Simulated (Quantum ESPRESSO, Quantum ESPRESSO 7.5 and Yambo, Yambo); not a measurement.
## Diamond (Fd-3m, 2 atoms a cell): one start, several treatments of the self-energy

Aim: compare treatments of exchange, screening and correlation for the gap of Diamond (Fd-3m, 2 atoms a cell).

Method: PBE and many-body steps on it, plane waves, in Quantum ESPRESSO 7.5 and Yambo 5.3.0.

**What was measured.**

- Gap 5.47 eV: experimental band gap used as input; bulk crystal (quoted in “Enhanced Electron Emission Performance and Air‐Surface Stability in ScO‐Terminated Diamond for Thermionic Energy Converters”, 2024, pmc:11600692).

- Gap 5.5 eV: band gap, experimental literature value; bulk crystal (quoted in “Fermi level pinning by defects can explain the large reported carbon 1s binding energy variations in diamond”, 2019, arxiv:1902.02958).

## (1) Starting point

The structure is cubic, space group Fd-3m (No. 227). The conventional cell has a = 3.567 Å, b = 3.567 Å, c = 3.567 Å, α = 90.00°, β = 90.00°, γ = 90.00°. Nearest to C lie 4 C at 1.54 Å.

Coordinates:

```cif
data_structure
_symmetry_space_group_name_H-M 'P 1'
_symmetry_Int_Tables_number 1
_cell_length_a 2.5221
_cell_length_b 2.5221
_cell_length_c 2.5221
_cell_angle_alpha 60.000
_cell_angle_beta 60.000
_cell_angle_gamma 60.000
_cell_volume 11.34
loop_
_atom_site_label
_atom_site_type_symbol
_atom_site_fract_x
_atom_site_fract_y
_atom_site_fract_z
_atom_site_occupancy
C1 C 0.00000 0.00000 0.00000 1
C2 C 0.25000 0.25000 0.25000 1
```

The cell and positions come from the Crystallography Open Database and are kept as given unless a step says otherwise.

## (2) Empty states on the mesh, 8×8×8 mesh, 76 bands

This step: Quantum ESPRESSO 7.5; DFT, PBE, plane waves, norm-conserving pseudopotentials.

The sums over transitions need many empty states on a uniform mesh; this step solves for them.

The input, pw.in:

```
&control
  calculation = 'nscf'
  prefix = 'x'
  outdir = 'o'
  pseudo_dir = 'pseudo'
/
&system
  ibrav = 0
  nat = 2
  ntyp = 1
  ecutwfc = 74.0
  nbnd = 76
  force_symmorphic = .true.
/
&electrons
  conv_thr = 1e-9
  electron_maxstep = 80
  diago_full_acc = .true.
  diago_thr_init = 5e-6
/
ATOMIC_SPECIES
  C 12.011 C.upf
CELL_PARAMETERS angstrom
  -0.0000000000 1.7833700000 1.7833700000
  1.7833700000 -0.0000000000 1.7833700000
  1.7833700000 1.7833700000 0.0000000000
ATOMIC_POSITIONS crystal
  C 0.0000000000 0.0000000000 0.0000000000
  C 0.2500000000 0.2500000000 0.2500000000
K_POINTS automatic
  8 8 8 0 0 0
```

Run with:

```sh
> OMP_NUM_THREADS=1 mpirun -n 4 pw.x -nk 4 -in pw.in > pw.out
```

What it wrote:

```text
Program PWSCF v.7.5 starts

     This program is part of the open-source Quantum ESPRESSO suite
     for quantum simulation of materials; please cite
         "P. Giannozzi et al., J. Phys.:Condens. Matter 21 395502 (2009);
         "P. Giannozzi et al., J. Phys.:Condens. Matter 29 465901 (2017);
         "P. Giannozzi et al., J. Chem. Phys. 152 154105 (2020);
     in publications or presentations arising from this work. More details at

     Atomic positions and unit cell read from directory:
     o/x.save/

     Message from routine setup:
[...]
k = 0.1768 0.1768-0.1768 (   821 PWs)   bands (ev):

[...]
153.7126 153.7126 156.2683 156.2683 163.3124 168.7757 168.7757 169.8725
   171.5678 176.8228 176.8228 185.1607 188.4927 188.4927 195.3741 195.3741
   195.8133 196.6030 196.6030 197.0763

          k = 0.2652 0.2652-0.2652 (   820 PWs)   bands (ev):

     [... further k-points ...]

     highest occupied, lowest unoccupied level (ev):    13.3585   17.5486

     XML data file, pseudopotentials, collected wavefunctions

=------------------------------------------------------------------------------=
   JOB DONE.
=------------------------------------------------------------------------------=
```

The job ended after 4.2 s (4 MPI ranks of Arm Neoverse V1, shared host; peak memory 0.18 GiB; 17 s of CPU time).

This step gave:

- gap: 4.190 eV
- k of the valence top: 0, 0, 0
- k of the conduction bottom: 0, 0.375, 0.375
- least direct gap: 5.626 eV
- k points computed: 29
- lowest point of the top converged band, above the valence top: 175.9299 eV

On this mesh the gap is 4.190 eV.

The density comes from a self-consistent run that is not shown.

## (3) Conversion and set-up

This step: Yambo 5.3.0; conversion and set-up on PBE, plane waves, norm-conserving pseudopotentials.

The states are converted to the many-body program's format and the q mesh is built.

Run with:

```sh
> (cd o/x.save; p2y > p2y.log; mv SAVE ../..); yambo > setup.log
```

What it wrote:

```text
 Yambo, version 5.3.0

 [02] CORE Variables Setup
 =========================

  [02.01] Unit cells
  ==================

  Cell kind             :  FCC
  Atoms in the cell     :  C
  number of C  atoms    :  2

  List of atomic masses
  Mass of C     :  12.01100

  List of atomic coordinates    : [cc]
  C1       :  0.000000  0.000000  0.000000  order 1
  C2       :  1.685040  1.685040  1.685040  order 2

  Alat factors          :  3.370081  3.370081  3.370081 [a.u.]
  Direct lattice volume :  76.55102 [a.u.]
  Direct lattice vectors:  A[ 1 ]  A[ 2 ]  A[ 3 ]
[...]
Q [ 1]         [rlu]:  0.000000  0.000000  0.000000
 Q [ 2]         [rlu]: -0.21107E-16 -0.21107E-16  0.12500
 Q [ 3]         [rlu]:  0.24465E-17  0.24465E-17  0.25000
[...]
Q [ 8]         [rlu]:  0.24465E-17  0.12500      0.37500
 Q [ 9]         [rlu]:  0.26352E-18  0.12500      0.50000
 Q [10]         [rlu]:  0.84430E-16  0.12500     -0.37500
     [... 17 further rows ...]
 Q [28]         [rlu]:  0.125000 -0.500000 -0.375000
 Q [29]         [rlu]:  0.250000 -0.500000 -0.250000

  [03.01] X indexes
  =================

   [03.01.01] Sigma indexes
   ========================

 [06] Game Over & Game summary
```

## (4) G0W0, Godby-Needs plasmon pole

G0W0 replaces the xc potential by the self-energy, built once from these orbitals. Only a window of levels is corrected, while the sums run over the empty bands that the input names.

This step: G0W0 on PBE, plane waves, norm-conserving pseudopotentials.

The input, gw2.in:

```
HF_and_locXC
gw0
dyson
ppa
em1d
rim_cut
RandQpts= 1000000
RandGvec= 1 RL
EXXRLvcs= 74 Ry
VXCRLvcs= 296 Ry
Chimod= "HARTREE"
% BndsRnXp
 1 | 33 |
%
NGsBlkXp= 10.5 Ry
% LongDrXp
 1 | 1 | 1 |
%
% GbndRnge
 1 | 33 |
%
DysSolver= "n"
ExtendOut
PPAPntXp= 27.21138 eV
% QPkrange
 1 | 1 | 3 | 6 |
 18 | 18 | 3 | 6 |
%
```

Run with:

```sh
> OMP_NUM_THREADS=1 mpirun -n 4 yambo -F gw2.in -J gw2 -C gw2 > gw2.log
```

What it wrote:

```text
 Yambo, version 5.3.0

 [02] CORE Variables Setup
 =========================

  [... cell, symmetries and grids as in the set-up ...]

  [02.05] Energies & Occupations
  ==============================

  [X] === General ===
  [X] Electronic Temperature                        :  0.000000  0.000000 [eV K]
  [X] Bosonic    Temperature                        :  0.000000  0.000000 [eV K]
  [X] Finite Temperature mode                       : no
  [X] El. density                                   :  0.70524E+24 [cm-3]
  [X] Fermi Level                                   :  13.35851 [eV]

  [X] === Gaps and Widths ===
  [X] Conduction Band Min                           :  4.190041 [eV]
  [X] Valence Band Max                              :  0.000000 [eV]
  [X] Filled Bands                                  :   4
  [X] Empty Bands                                   :    5   76
  [X] Direct Gap                                    :  5.625541 [eV]
  [X] Direct Gap localized at k                     :  1
  [X] Indirect Gap                                  :  4.190041 [eV]
  [X] Indirect Gap between kpts                     :   1  18
  [X] Last valence band width                       :  8.331933 [eV]
  [X] 1st conduction band width                     :  6.494492 [eV]

 [03] Transferred momenta grid and indexing
 ==========================================

 IBZ Q-points                                      :  29
 BZ  Q-points                                      :   512

 K/Q-points units:
 rlu = crystal or reduced units; cc = cartesian coordinates; iku = interal k-units

 Q [ 1]         [rlu]:  0.000000  0.000000  0.000000
 Q [ 2]         [rlu]: -0.21107E-16 -0.21107E-16  0.12500
 Q [ 3]         [rlu]:  0.24465E-17  0.24465E-17  0.25000
 Q [ 4]         [rlu]: -0.17551E-17 -0.17551E-17  0.37500
 Q [ 5]         [rlu]:  0.84430E-16  0.84430E-16 -0.50000
 Q [ 6]         [rlu]: -0.73783E-17  0.12500      0.12500
 Q [ 7]         [rlu]: -0.62203E-17  0.12500      0.25000
 Q [ 8]         [rlu]:  0.24465E-17  0.12500      0.37500
 Q [ 9]         [rlu]:  0.26352E-18  0.12500      0.50000
 Q [10]         [rlu]:  0.84430E-16  0.12500     -0.37500
     [... 17 further rows ...]
 Q [28]         [rlu]:  0.125000 -0.500000 -0.375000
 Q [29]         [rlu]:  0.250000 -0.500000 -0.250000

 [04] Coloumb potential Random Integration (RIM)
 ===============================================

  [04.01] RIM initialization
  ==========================

  * Diagonal components only detected *

  8 x (sBL volume)        :  0.050630 [a.u.]
  sBZ random points       :  1000000
  Points outside the sBZ  :   7999624
  RL volume               :  3.240325 [a.u.]
  Integrated volume       :  3.240478 [a.u.]

  [04.02] RIM integrals
  =====================

  Gamma point sphere radius             :  0.067105 [a.u.]
  Points outside the sphere             :   799635
  [Int_sBZ(q=0) 1/q^2]*(Vol_sBZ)^(-1/3) =:  7.763403
                                 should be <:  7.795600

  Summary of Coulomb integrals for non-metallic bands |Q|[au] RIM/Bare

  Q [1] 0.100000E-4 0.995870 * Q [2] 0.201827 1.065375
  Q [6] 0.233050 1.063960 * Q [12] 0.329583 1.025361
  Q [7] 0.386470 1.019334 * Q [3] 0.403655 1.016906
  Q [13] 0.466100 1.013461 * Q [11] 0.507921 1.010271
  Q [22] 0.521116 1.010384 * Q [8] 0.570854 1.008637
  Q [4] 0.605482 1.007625 * Q [14] 0.605482 1.007811
[...]
Q [27] 0.840275 1.003715 * Q [24] 0.871994 1.003414
  Q [26] 0.895046 1.003562 * Q [21] 0.932201 1.003087
  Q [28] 0.960891 1.002912 * Q [20] 0.988748 1.002677
  Q [29] 1.042232 1.002479

 [WARNING] [Xp] User bands 1-33 break level degeneracy

 [05] Dipoles
 ============

  [05.01] Setup: observables and procedures
  =========================================

 [06] Dynamic Dielectric Matrix (PPA)
 ====================================

 [WR./gw2//ndb.pp]---------------------------------------------------------------
  Brillouin Zone Q/K grids (IBZ/BZ)                :    29   512    29   512
  RL vectors                                       :  1211 [WF]
  Coulomb cutoff potential                         : none
  Electronic Temperature                           :  0.000000 [K]
  Bosonic    Temperature                           :  0.000000 [K]
  PPA    diel. fun.  energies                      : Perdew, Burke & Ernzerhof(X)+Perdew, Burke & Ernzerhof(C)
  wavefunctions                                    : Perdew, Burke & Ernzerhof(X)+Perdew, Burke & Ernzerhof(C)
  Global Gauge                                     : length
  X matrix size                                    :   59
  X band range                                     :    1   33
  X e/h energy range                               : -1.000000 -1.000000 [eV]
  X Time ordering                                  : R
  X Hxc Kernel                                     : HARTREE
  X Drude frequency                                :  0.000000  0.000000
  X poles                                          :  100.0000 [o/o]
  RL vectors in the sum                            :  1211
  [r,Vnl] included                                 : yes
  Field direction                                  :  0.577350E-5  0.577350E-5  0.577350E-5
  BZ energy Double Grid                            : no
  BZ energy DbGd points                            : 0
  BZ Q point size factor                           : -1.000000
  X Optical Averaged directions                    : none

 [07] Local Exchange-Correlation + Non-Local Fock
 ================================================

 [VXC] Plane waves :   6615
 [EXS] Plane waves :   893

 QP @ state[ 1 ] K range:  1  1
 QP @ state[ 1 ] b range:   3   6
 QP @ state[ 2 ] K range:  18  18
 QP @ state[ 2 ] b range:   3   6

 [xc] Functional : Perdew, Burke & Ernzerhof(X)+Perdew, Burke & Ernzerhof(C)
 [xc] LIBXC used to calculate xc functional
  PP Number of Atomic Species                      :  1
  NLCC RL compoments                               :   6615
  PP Number of Atomic Species                      :  1
  NLCC RL compoments                               :   6615

 [xc] E_xc :  -3.558532 [Ha]
      E_xc :  -7.117063 [Ry]

  Local XC kind (lXC) : Perdew, Burke & Ernzerhof(X)+Perdew, Burke & Ernzerhof(C)
  Non-Local XC kind (nlXC) : Hartree-Fock

  Corrections @ K [1] :  [eV]
 <3|nlXC|3> = -19.19680 -0.96837E-17 <3|lXC|3> = -16.96249  0.94408E-16
 <4|nlXC|4> = -19.19680  0.12451E-16 <4|lXC|4> = -16.96249  0.000000
 <5|nlXC|5> = -9.589921 -0.60631E-17 <5|lXC|5> = -15.64309  0.56645E-15
 <6|nlXC|6> = -9.589921  0.42564E-18 <6|lXC|6> = -15.64309 -0.11801E-16

  Corrections @ K [18] :  [eV]
 <3|nlXC|3> = -20.40508  0.50683E-17 <3|lXC|3> = -15.96855  0.16521E-15
 <4|nlXC|4> = -20.40512  0.73321E-17 <4|lXC|4> = -15.96855 -0.47204E-16
 <5|nlXC|5> = -8.709005  0.24042E-17 <5|lXC|5> = -14.09411 -0.18882E-15
 <6|nlXC|6> = -7.330674  0.32757E-17 <6|lXC|6> = -13.23823  0.18882E-15

 [08] Dyson equation: Newton solver
 ==================================

  [08.01] G0W0 (W PPA)
  ====================

  [  GW  ] Bands range     :    1   33
  [GW/PPA] G damping       :  0.100000 [eV]

  QP @ state[ 1 ] K range:  1  1
  QP @ state[ 1 ] b range:   3   6
  QP @ state[ 2 ] K range:  18  18
  QP @ state[ 2 ] b range:   3   6

   Sc/G bands                                       :    1   33
   Sc/G damping                                     :  0.100000 ev
   Sc bands terminator                              : no
   Sx RL components                                 :   893

   QP @ state[ 1 ] K range                          :  1  1
   QP @ state[ 1 ] b range                          :   3   6
   QP @ state[ 2 ] K range                          :  18  18
   QP @ state[ 2 ] b range                          :   3   6
   GF energies kind                                 : Perdew, Burke & Ernzerhof(X)+Perdew, Burke & Ernzerhof(C)
   GF WF`s kind                                     : Perdew, Burke & Ernzerhof(X)+Perdew, Burke & Ernzerhof(C)
   Xs energies kind                                 : Perdew, Burke & Ernzerhof(X)+Perdew, Burke & Ernzerhof(C)
   Xs WF`s kind                                     : Perdew, Burke & Ernzerhof(X)+Perdew, Burke & Ernzerhof(C)

 [11] Game Over & Game summary
```

Numbers from this step:

- G0W0 gap on the points computed: 5.393 eV
- starting gap on the mesh: 4.190 eV
- k of the valence top: 0, 0, 0
- k of the conduction bottom: 0, 0.375, 0.375
- least direct G0W0 gap on the computed points: 7.358 eV
- Z at the valence top: 0.8331
- Z at the conduction bottom: 0.8428

The gap on the mesh goes from 4.19 eV to 5.39 eV, a correction of +1.20 eV.

(Continued in part 2 of 2.)

[Paths, hosts, dates, memory and timing lines, banners, echoed tables and standing remarks are left out of the program output.]

[Logs are printed without paths, hosts, clocks, repeated set-up lines and the standing remarks that a program may print on its own settings, such as how far it seeks lower states.]

[Runs of the session that timed out or met a known fault of the program may be left out.]

[Hosts, paths, dates, database ids (printed as entryN), source tags and the programs' standing remarks are cut or masked in the printed files.]
